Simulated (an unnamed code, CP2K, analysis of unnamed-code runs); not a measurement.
# V_Br (site 1) in SrBr2 (Pnma): how far do the levels depend on the basis and the functional? (CP2K), part 2 of 3

We place the charge-transition levels of V_Br (site 1) in SrBr2 (Pnma) with atom-centred orbitals, then repeat the energies at other levels of method to see what holds. Model: a cell of 72 host atoms with 1 Br taken out.

CP2K 2026.2; CP2K Gaussian and plane waves DFT, PBEsol, SR-DZVP basis, GTH potentials; charged supercells in a uniform background, point-charge correction with alignment at far sites.

So far. Step 3 (Band edges): The gap at this level is 4.32 eV.

### 4. Relaxing each charge state

Level of this step: CP2K Gaussian and plane waves DFT, PBEsol, SR-DZVP basis, GTH potentials; relaxation of all atoms of a defect supercell (CP2K).

Each state starts from the atoms near the defect displaced at random, so that no symmetry of the ideal site is imposed. An odd electron count needs spin polarisation, and the total moment is held fixed to keep the state apart from its neighbours in spin. Charge 0 is shown in full.

File defect.inp:

```
&GLOBAL
  PROJECT defect
  RUN_TYPE GEO_OPT
  PRINT_LEVEL LOW
&END GLOBAL
&FORCE_EVAL
  METHOD QS
  &DFT
    BASIS_SET_FILE_NAME BASIS_MOLOPT
    POTENTIAL_FILE_NAME GTH_POTENTIALS
    UKS T
    MULTIPLICITY 2
    &MGRID
      CUTOFF 500
      REL_CUTOFF 45
      NGRIDS 5
    &END MGRID
    &QS
      METHOD GPW
      EPS_DEFAULT 1.0E-10
      EXTRAPOLATION USE_PREV_P
    &END QS
    &SCF
      SCF_GUESS ATOMIC
      EPS_SCF 1.0E-5
      MAX_SCF 150
      ADDED_MOS 16 16
      CHOLESKY OFF
      EPS_EIGVAL 1.0E-7
      &DIAGONALIZATION ON
        ALGORITHM STANDARD
      &END DIAGONALIZATION
      &MIXING ON
        METHOD BROYDEN_MIXING
        ALPHA 0.2
        BETA 1.5
        NBUFFER 8
      &END MIXING
      &SMEAR ON
        METHOD FERMI_DIRAC
        ELECTRONIC_TEMPERATURE [K] 116.045
        FIXED_MAGNETIC_MOMENT 1
      &END SMEAR
    &END SCF
    &XC
      &XC_FUNCTIONAL
        &GGA_X_PBE_SOL
        &END GGA_X_PBE_SOL
        &GGA_C_PBE_SOL
        &END GGA_C_PBE_SOL
      &END XC_FUNCTIONAL
    &END XC
    &PRINT
      &KPOINTS ON
      &END KPOINTS
      &MULLIKEN ON
        &EACH
          QS_SCF 0
          GEO_OPT 0
          CELL_OPT 0
          MD 0
        &END EACH
        ADD_LAST NUMERIC
      &END MULLIKEN
      &MO ON
        ENERGIES T
        OCCUPATION_NUMBERS T
        &EACH
          QS_SCF 0
          GEO_OPT 0
          CELL_OPT 0
          MD 0
        &END EACH
        ADD_LAST NUMERIC
      &END MO
      &E_DENSITY_CUBE ON
        STRIDE 2 2 2
        &EACH
          QS_SCF 0
          GEO_OPT 0
          CELL_OPT 0
          MD 0
        &END EACH
        ADD_LAST NUMERIC
      &END E_DENSITY_CUBE
      &V_HARTREE_CUBE ON
        STRIDE 2 2 2
        &EACH
          QS_SCF 0
          GEO_OPT 0
          CELL_OPT 0
          MD 0
        &END EACH
        ADD_LAST NUMERIC
      &END V_HARTREE_CUBE
    &END PRINT
  &END DFT
  &SUBSYS
    &CELL
      A 11.2283680975 0.0000000000 0.0000000000
      B 0.0000000000 14.0566884217 0.0000000000
      C 0.0000000000 0.0000000000 15.4033791840
      PERIODIC XYZ
    &END CELL
    &COORD
      Sr  9.3289355904 1.1693178081 1.0867880503
      Sr  1.8993345904 3.5180918081 6.6059360503
      Sr  3.7174485904 1.1765158081 2.7585300503
      Sr  7.4990579640 3.5329348358 4.9371012640
      Br  4.4016462084 3.5438033528 4.7324130063
      Br  6.8482935904 1.1724558081 2.9778080503
      Br  1.3452685904 1.1776328081 4.7197900503
      Br  1.2343615904 1.1759348081 0.8711600503
      Br  6.9540065904 1.1705738081 6.8340750503
      Br  9.8789725904 3.5100428081 2.9802510503
      Br  9.9925415488 3.4811472221 6.8171330230
      Br  4.2702805904 3.5193088081 0.8683750503
      Sr  9.3273635904 1.1724318081 8.7943330503
      Sr  1.9015505904 3.5198278081 14.3123410503
      Sr  3.7125615904 1.1670418081 10.4639690503
      Sr  7.5173145904 3.5177678081 12.6464670503
      Br  4.3846895904 3.5095058081 12.4217940503
      Br  6.8461975904 1.1754018081 10.6802590503
      Br  1.3420805904 1.1718898081 12.4251200503
      Br  1.2344455904 1.1731688081 8.5752710503
      Br  6.9616735904 1.1700508081 14.5301940503
      Br  9.8781805904 3.5151918081 10.6795400503
      Br  9.9984675904 3.5165438081 14.5289880503
      Br  4.2422447076 3.5027970610 8.5549791269
      Sr  9.3284365904 5.8571608081 1.0914450503
      Sr  1.9035925904 8.1968268081 6.6116340503
      Sr  3.7166265904 5.8571558081 2.7610330503
      Sr  7.5064599056 8.2224507497 4.9349980552
      Br  4.3559052905 8.2045110441 4.7272797240
      Br  6.8722057804 5.8673836249 2.9779352100
      Br  1.3406455904 5.8606638081 4.7181910503
      Br  1.2298555904 5.8637008081 0.8778680503
      Br  9.8839845904 8.1968488081 2.9804750503
      Br  9.9720964159 8.1867802373 6.8118464422
      Br  4.2748535904 8.1994788081 0.8725520503
      Sr  9.3482580736 5.8475163827 8.8106787979
      Sr  1.9038215904 8.2035298081 14.3126270503
      Sr  3.7185545904 5.8479838081 10.4561370503
      Sr  7.5087955904 8.2048528081 12.6487190503
      Br  4.3808655904 8.1985638081 12.4222520503
      Br  6.8329629524 5.8444292593 10.7100366511
      Br  1.3525615904 5.8595478081 12.4231420503
      Br  1.2328795904 5.8566248081 8.5763480503
      Br  6.9566415904 5.8618798081 14.5346280503
      Br  9.8698275904 8.1991848081 10.6800390503
      Br  9.9962235904 8.2015638081 14.5246020503
      Br  4.2795764335 8.2243053480 8.5710009366
      Sr  9.3267225904 10.5389978081 1.0940000503
      Sr  1.9020475904 12.8921908081 6.6069290503
      Sr  3.7144935904 10.5394188081 2.7627090503
      Sr  7.5155555904 12.8870908081 4.9477930503
      Br  4.3799105904 12.8910648081 4.7225760503
      Br  6.8473055904 10.5440078081 2.9825320503
      Br  1.3507315904 10.5421318081 4.7290730503
      Br  1.2329575904 10.5414188081 0.8760210503
      Br  6.9648135904 10.5421018081 6.8322410503
      Br  9.8796295904 12.8846468081 2.9784670503
      Br  9.9975455904 12.8914998081 6.8271150503
      Br  4.2618125904 12.8855458081 0.8769920503
      Sr  9.3307255904 10.5432798081 8.7904400503
      Sr  1.8988385904 12.8847938081 14.3107650503
      Sr  3.7120225904 10.5393608081 10.4537980503
      Sr  7.5120825904 12.8833478081 12.6404310503
      Br  4.3803915904 12.8764648081 12.4264870503
      Br  6.8429375904 10.5421218081 10.6760950503
      Br  1.3446245904 10.5416378081 12.4241410503
      Br  1.2317555904 10.5433218081 8.5708520503
      Br  6.9567585904 10.5483198081 14.5355530503
      Br  9.8846845904 12.8872478081 10.6788450503
      Br  9.9947275904 12.8799348081 14.5294520503
      Br  4.2709815904 12.8879038081 8.5700300503
    &END COORD
    &KIND Sr
      BASIS_SET DZVP-MOLOPT-SR-GTH-q10
      POTENTIAL GTH-PBE-q10
    &END KIND
    &KIND Br
      BASIS_SET DZVP-MOLOPT-SR-GTH-q7
      POTENTIAL GTH-PBE-q7
    &END KIND
    &PRINT
      &ATOMIC_COORDINATES ON
      &END ATOMIC_COORDINATES
      &CELL ON
      &END CELL
    &END PRINT
  &END SUBSYS
  &PRINT
    &FORCES ON
    &END FORCES
  &END PRINT
&END FORCE_EVAL
&MOTION
  &GEO_OPT
    OPTIMIZER BFGS
    MAX_ITER 80
    MAX_FORCE [eV*angstrom^-1] 0.03
    RMS_FORCE [eV*angstrom^-1] 0.03
    MAX_DR 5.0E-2
    RMS_DR 3.0E-2
  &END GEO_OPT
  &PRINT
    &TRAJECTORY ON
    &END TRAJECTORY
    &CELL ON
    &END CELL
    &FORCES ON
    &END FORCES
    &RESTART OFF
    &END RESTART
    &RESTART_HISTORY OFF
    &END RESTART_HISTORY
  &END PRINT
&END MOTION
```

On the command line:

```bash
OMP_NUM_THREADS=1 cp2k.psmp -i defect.inp -o defect.out
```

Numbers of over 12 decimals in the logs are rounded to 6 here.

The log of the run:

```text
CP2K| version string:                                       CP2K version 2026.2
 CP2K| Input file name                                                defect.inp

[...]
GLOBAL| Basis set file name                                        BASIS_MOLOPT
 GLOBAL| Potential file name                                      GTH_POTENTIALS
[...]
GLOBAL| Project name                                                     defect
 GLOBAL| Run type                                                        GEO_OPT
[...]
GLOBAL| Total number of message passing processes                             1
 GLOBAL| Number of threads for this process                                    1
[...]
CELL| Volume [angstrom^3]:                                          2431.171895
 CELL| Vector a [angstrom]:      11.228     0.000     0.000   |a| =    11.228368
 CELL| Vector b [angstrom]:       0.000    14.057     0.000   |b| =    14.056688
 CELL| Vector c [angstrom]:       0.000     0.000    15.403   |c| =    15.403379
 CELL| Angle (b,c), alpha [degree]:                                    90.000000
 CELL| Angle (a,c), beta  [degree]:                                    90.000000
 CELL| Angle (a,b), gamma [degree]:                                    90.000000
 CELL| Numerically orthorhombic:                                             YES
 CELL| Periodicity                                                           XYZ

[...]
TOTAL NUMBERS AND MAXIMUM NUMBERS

  Total number of            - Atomic kinds:                                   2
                             - Atoms:                                         71
                             - Shell sets:                                    71
                             - Shells:                                       379
                             - Primitive Cartesian functions:                332
                             - Cartesian basis functions:                   1018
                             - Spherical basis functions:                    947

  Maximum angular momentum of- Orbital basis functions:                        2
                             - Local part of the GTH pseudopotential:          2
                             - Non-local part of the GTH pseudopotential:      4

 MODULE QUICKSTEP: ATOMIC COORDINATES IN ANGSTROM

   Atom Kind Element         X             Y             Z       Z(eff)     Mass
[... as in the input ...]

 SCF PARAMETERS         Density guess:                                    ATOMIC
                        --------------------------------------------------------
                        max_scf:                                             150
                        max_scf_history:                                       0
                        max_diis:                                              4
                        --------------------------------------------------------
                        eps_scf:                                        1.00E-05
                        eps_scf_history:                                0.00E+00
                        eps_diis:                                       1.00E-01
                        eps_eigval:                                     1.00E-07
                        --------------------------------------------------------
                        level_shift [a.u.]:                             0.000000
                        added MOs                                        16   16
                        --------------------------------------------------------
                        Mixing method:                            BROYDEN_MIXING
                                                charge density mixing in g-space
                        --------------------------------------------------------
                        Smear method:                                FERMI_DIRAC
                        Electronic temperature [K]:                        116.0
                        Electronic temperature [a.u.]:                  3.67E-04
                        Accuracy threshold:                             1.00E-10
                        Fixed magnetic moment set to:                        1.0
                        --------------------------------------------------------
                        No outer SCF

 BFGS| Use rational function optimization for step estimation:                NO
 BFGS| Use model Hessian for initial guess:                                  YES
 BFGS| Restart Hessian:                                                       NO
 BFGS| Trust radius:                                                       0.472

[...]
***                     STARTING GEOMETRY OPTIMIZATION                      ***
 ***                                   BFGS                                  ***
[...]
Extrapolation method: initial_guess

 Spin 1

 Number of electrons:                                                        285
 Number of occupied orbitals:                                                285
 Number of molecular orbitals:                                               301

 Spin 2

 Number of electrons:                                                        284
 Number of occupied orbitals:                                                284
[...]
***                    GEOMETRY OPTIMIZATION COMPLETED                      ***
[...]
write_final_structure: Optimization converged, writing XYZ file gladly:
  defect-FINAL-1_3.xyz

 write_final_structure: Optimization converged, writing CIF file gladly:
  defect-FINAL-1_3.cif

 write_final_structure: Done!

                    Reevaluating energy at the minimum

 Extrapolation method: previous_p

 Spin 1

 Number of electrons:                                                        285
 Number of occupied orbitals:                                                285
 Number of molecular orbitals:                                               301

 Spin 2

 Number of electrons:                                                        284
 Number of occupied orbitals:                                                284
 Number of molecular orbitals:                                               300

 Number of orbital functions:                                                947
 Number of independent orbital functions:                                    947

 SCF WAVEFUNCTION OPTIMIZATION

  Step     Update method      Convergence         Total energy    Change
  ------------------------------------------------------------------------------
     1 Broy./Diag. 0.20E+00    0.00005117     -1370.1136678115 -1.37E+03
     2 Broy./Diag. 0.20E+00    0.00000157     -1370.1142362761 -5.68E-04

  *** SCF run converged in     2 steps ***

  Electronic density on regular grids:       -568.9999999994        0.0000000006
  Core density on regular grids:              568.9999999257       -0.0000000743
  Total charge density on r-space grids:       -0.0000000737
  Total charge density g-space grids:          -0.0000000737

  Overlap energy of the core charge distribution:               7e-14
  Self energy of the core charge distribution:              -2709.802570
  Core Hamiltonian energy:                                    599.863665
  Hartree energy:                                             965.618607
  Exchange-correlation energy:                               -225.793939
  Electronic entropic energy:                                  -0.000000
  Fermi energy:                                                 0.202406

  Total energy:                                             -1370.114236
  Total energy (extrapolated to T->0):                      -1370.114236

 MO| ALPHA EIGENVALUES AND OCCUPATION NUMBERS
 MO|
 MO|  Index      Eigenvalue [a.u.]        Eigenvalue [eV]             Occupation
 [... lower levels ...]
 MO|    276               0.044764               1.218098               1.000000
 MO|    277               0.045381               1.234879               1.000000
 MO|    278               0.046701               1.270795               1.000000
 MO|    279               0.049067               1.335181               1.000000
 MO|    280               0.050475               1.373504               1.000000
 MO|    281               0.050837               1.383332               1.000000
 MO|    282               0.051622               1.404709               1.000000
 MO|    283               0.052411               1.426178               1.000000
 MO|    284               0.056166               1.528354               1.000000
 MO|    285               0.181992               4.952243               1.000000
[...]
MO| Sum:                                                             285.000000
 MO| E(Fermi):            0.211773 a.u.          5.762630 eV
 MO| Band gap:            0.041244 a.u.          1.122304 eV

 MO| BETA EIGENVALUES AND OCCUPATION NUMBERS
 MO|
 MO|  Index      Eigenvalue [a.u.]        Eigenvalue [eV]             Occupation
 [... lower levels ...]
[...]
MO|    296               0.265960               7.237148               0.000000
 MO|    297               0.266618               7.255042               0.000000
 MO|    298               0.267435               7.277283               0.000000
 MO|    299               0.268189               7.297803               0.000000
 MO|    300               0.269329               7.328819               0.000000
 MO| Sum:                                                             284.000000
 MO| E(Fermi):            0.193038 a.u.          5.252845 eV
 MO| Band gap:            0.148289 a.u.          4.035154 eV

  Integrated spin density:                                          1.0000000000
  Integrated absolute spin density:                                 1.0193482059

 The sum of alpha and beta density is written in Cube    file format to the file:

 defect-ELECTRON_DENSITY-1_3.cube

 The spin density is written in Cube    file format to the file:

 defect-SPIN_DENSITY-1_3.cube

 !-----------------------------------------------------------------------------!
                     Mulliken Population Analysis

 #  Atom  Element  Kind  Atomic population (alpha,beta) Net charge  Spin moment
       1     Sr       1         4.506931     4.502531     0.990537     0.004400
       2     Sr       1         4.510830     4.502782     0.986388     0.008049
       3     Sr       1         4.508337     4.501867     0.989795     0.006470
       4     Sr       1         4.735797     4.422709     0.841494     0.313088
       5     Br       2         3.758805     3.759278    -0.518083    -0.000472
       6     Br       2         3.757352     3.754966    -0.512318     0.002387
       7     Br       2         3.740516     3.739803    -0.480319     0.000713
       8     Br       2         3.755961     3.755691    -0.511652     0.000271
       9     Br       2         3.741216     3.742037    -0.483253    -0.000821
      10     Br       2         3.739578     3.739750    -0.479327    -0.000172
[...]
67     Br       2         3.756726     3.755460    -0.512186     0.001266
      68     Br       2         3.740072     3.739833    -0.479905     0.000239
      69     Br       2         3.740136     3.739832    -0.479968     0.000304
      70     Br       2         3.755927     3.755751    -0.511678     0.000176
      71     Br       2         3.740092     3.739638    -0.479729     0.000454
 # Total charge and spin      285.000000   284.000000    -0.000000     1.000000

 !-----------------------------------------------------------------------------!

 ENERGY| Total FORCE_EVAL ( QS ) energy [hartree]          -1370.114236
```

The steps and moves of this run count from the displaced start.

Relaxation path:

| step | energy less that of the first step (eV) |
| --- | --- |
| 0 | 0.0000 |
| 1 | -0.0212 |
| 2 | -0.0332 |
| 3 | -0.0361 |

The atoms that moved most (Å):

```csv
atom,dx,dy,dz,length
Br41,0.016,0.009,-0.064,0.067
Sr28,0.007,-0.050,0.020,0.055
Sr36,-0.025,0.003,-0.038,0.046
Br30,-0.041,0.000,0.007,0.042
Br47,0.004,-0.036,-0.011,0.038
Sr4,0.022,0.019,0.024,0.037
Br24,0.031,0.019,0.007,0.037
Br29,0.032,-0.015,0.005,0.036
```

The atoms nearest to the centre after the run:

```csv
atom,distance (Å)
Sr4,3.020
Sr28,3.033
Sr36,3.062
Br41,3.816
Br34,3.823
Br11,3.834
Br30,3.848
Br47,3.946
Br24,3.954
```

Energies on the run's own zero. States near gap, by row:

```csv
spin,k,band,energy (eV),filled by count
up,0,281,1.383,1
up,0,282,1.405,1
up,0,283,1.426,1
up,0,284,1.528,1
up,0,285,4.952,1
up,0,286,6.074,0
up,0,287,6.638,0
up,0,288,6.718,0
up,0,289,6.781,0
down,0,280,1.375,1
down,0,281,1.384,1
down,0,282,1.406,1
down,0,283,1.427,1
down,0,284,1.53,1
down,0,285,5.565,0
down,0,286,6.325,0
down,0,287,6.747,0
down,0,288,6.781,0
```

The states that were run, at the zone centre alone, on 1 thread of Arm Neoverse V2, shared host:

```csv
charge,moment (μB),outcome,structures computed,largest displacement of a host atom from its site (Å),lowest empty less highest filled level (eV)
−1,0,converged,10,0.26,0.87
0,1,converged,4,0.05,0.61
+1,0,converged,14,0.64,4.14
```

Against the host's sites the lattice moves most at charge +1 (0.64 Å); the smallest move among the states is 0.05 Å.

[end of part 2 of 3]

[Logs are printed without paths, hosts, clocks, repeated set-up lines and the standing remarks that a program may print on its own settings, such as how far it seeks lower states.]

[Hosts, paths, dates, database ids (printed as entryN), source tags and the programs' standing remarks are cut or masked in the printed files.]

[For some hosts the program warned that the k-mesh of the response run may be too coarse for force constants and the static dielectric constant; such warnings are not shown here.]

[Charge tables in the logs are Mulliken or Hirshfeld populations, whose sizes and signs can differ; where basis functions stand at a vacancy, SIESTA counts their charge against the missing atom's valence.]

[In relaxation paths of CP2K, step 0 can be the structure after the first move, since the trajectory file begins there, and the last row can be the final structure solved once more.]
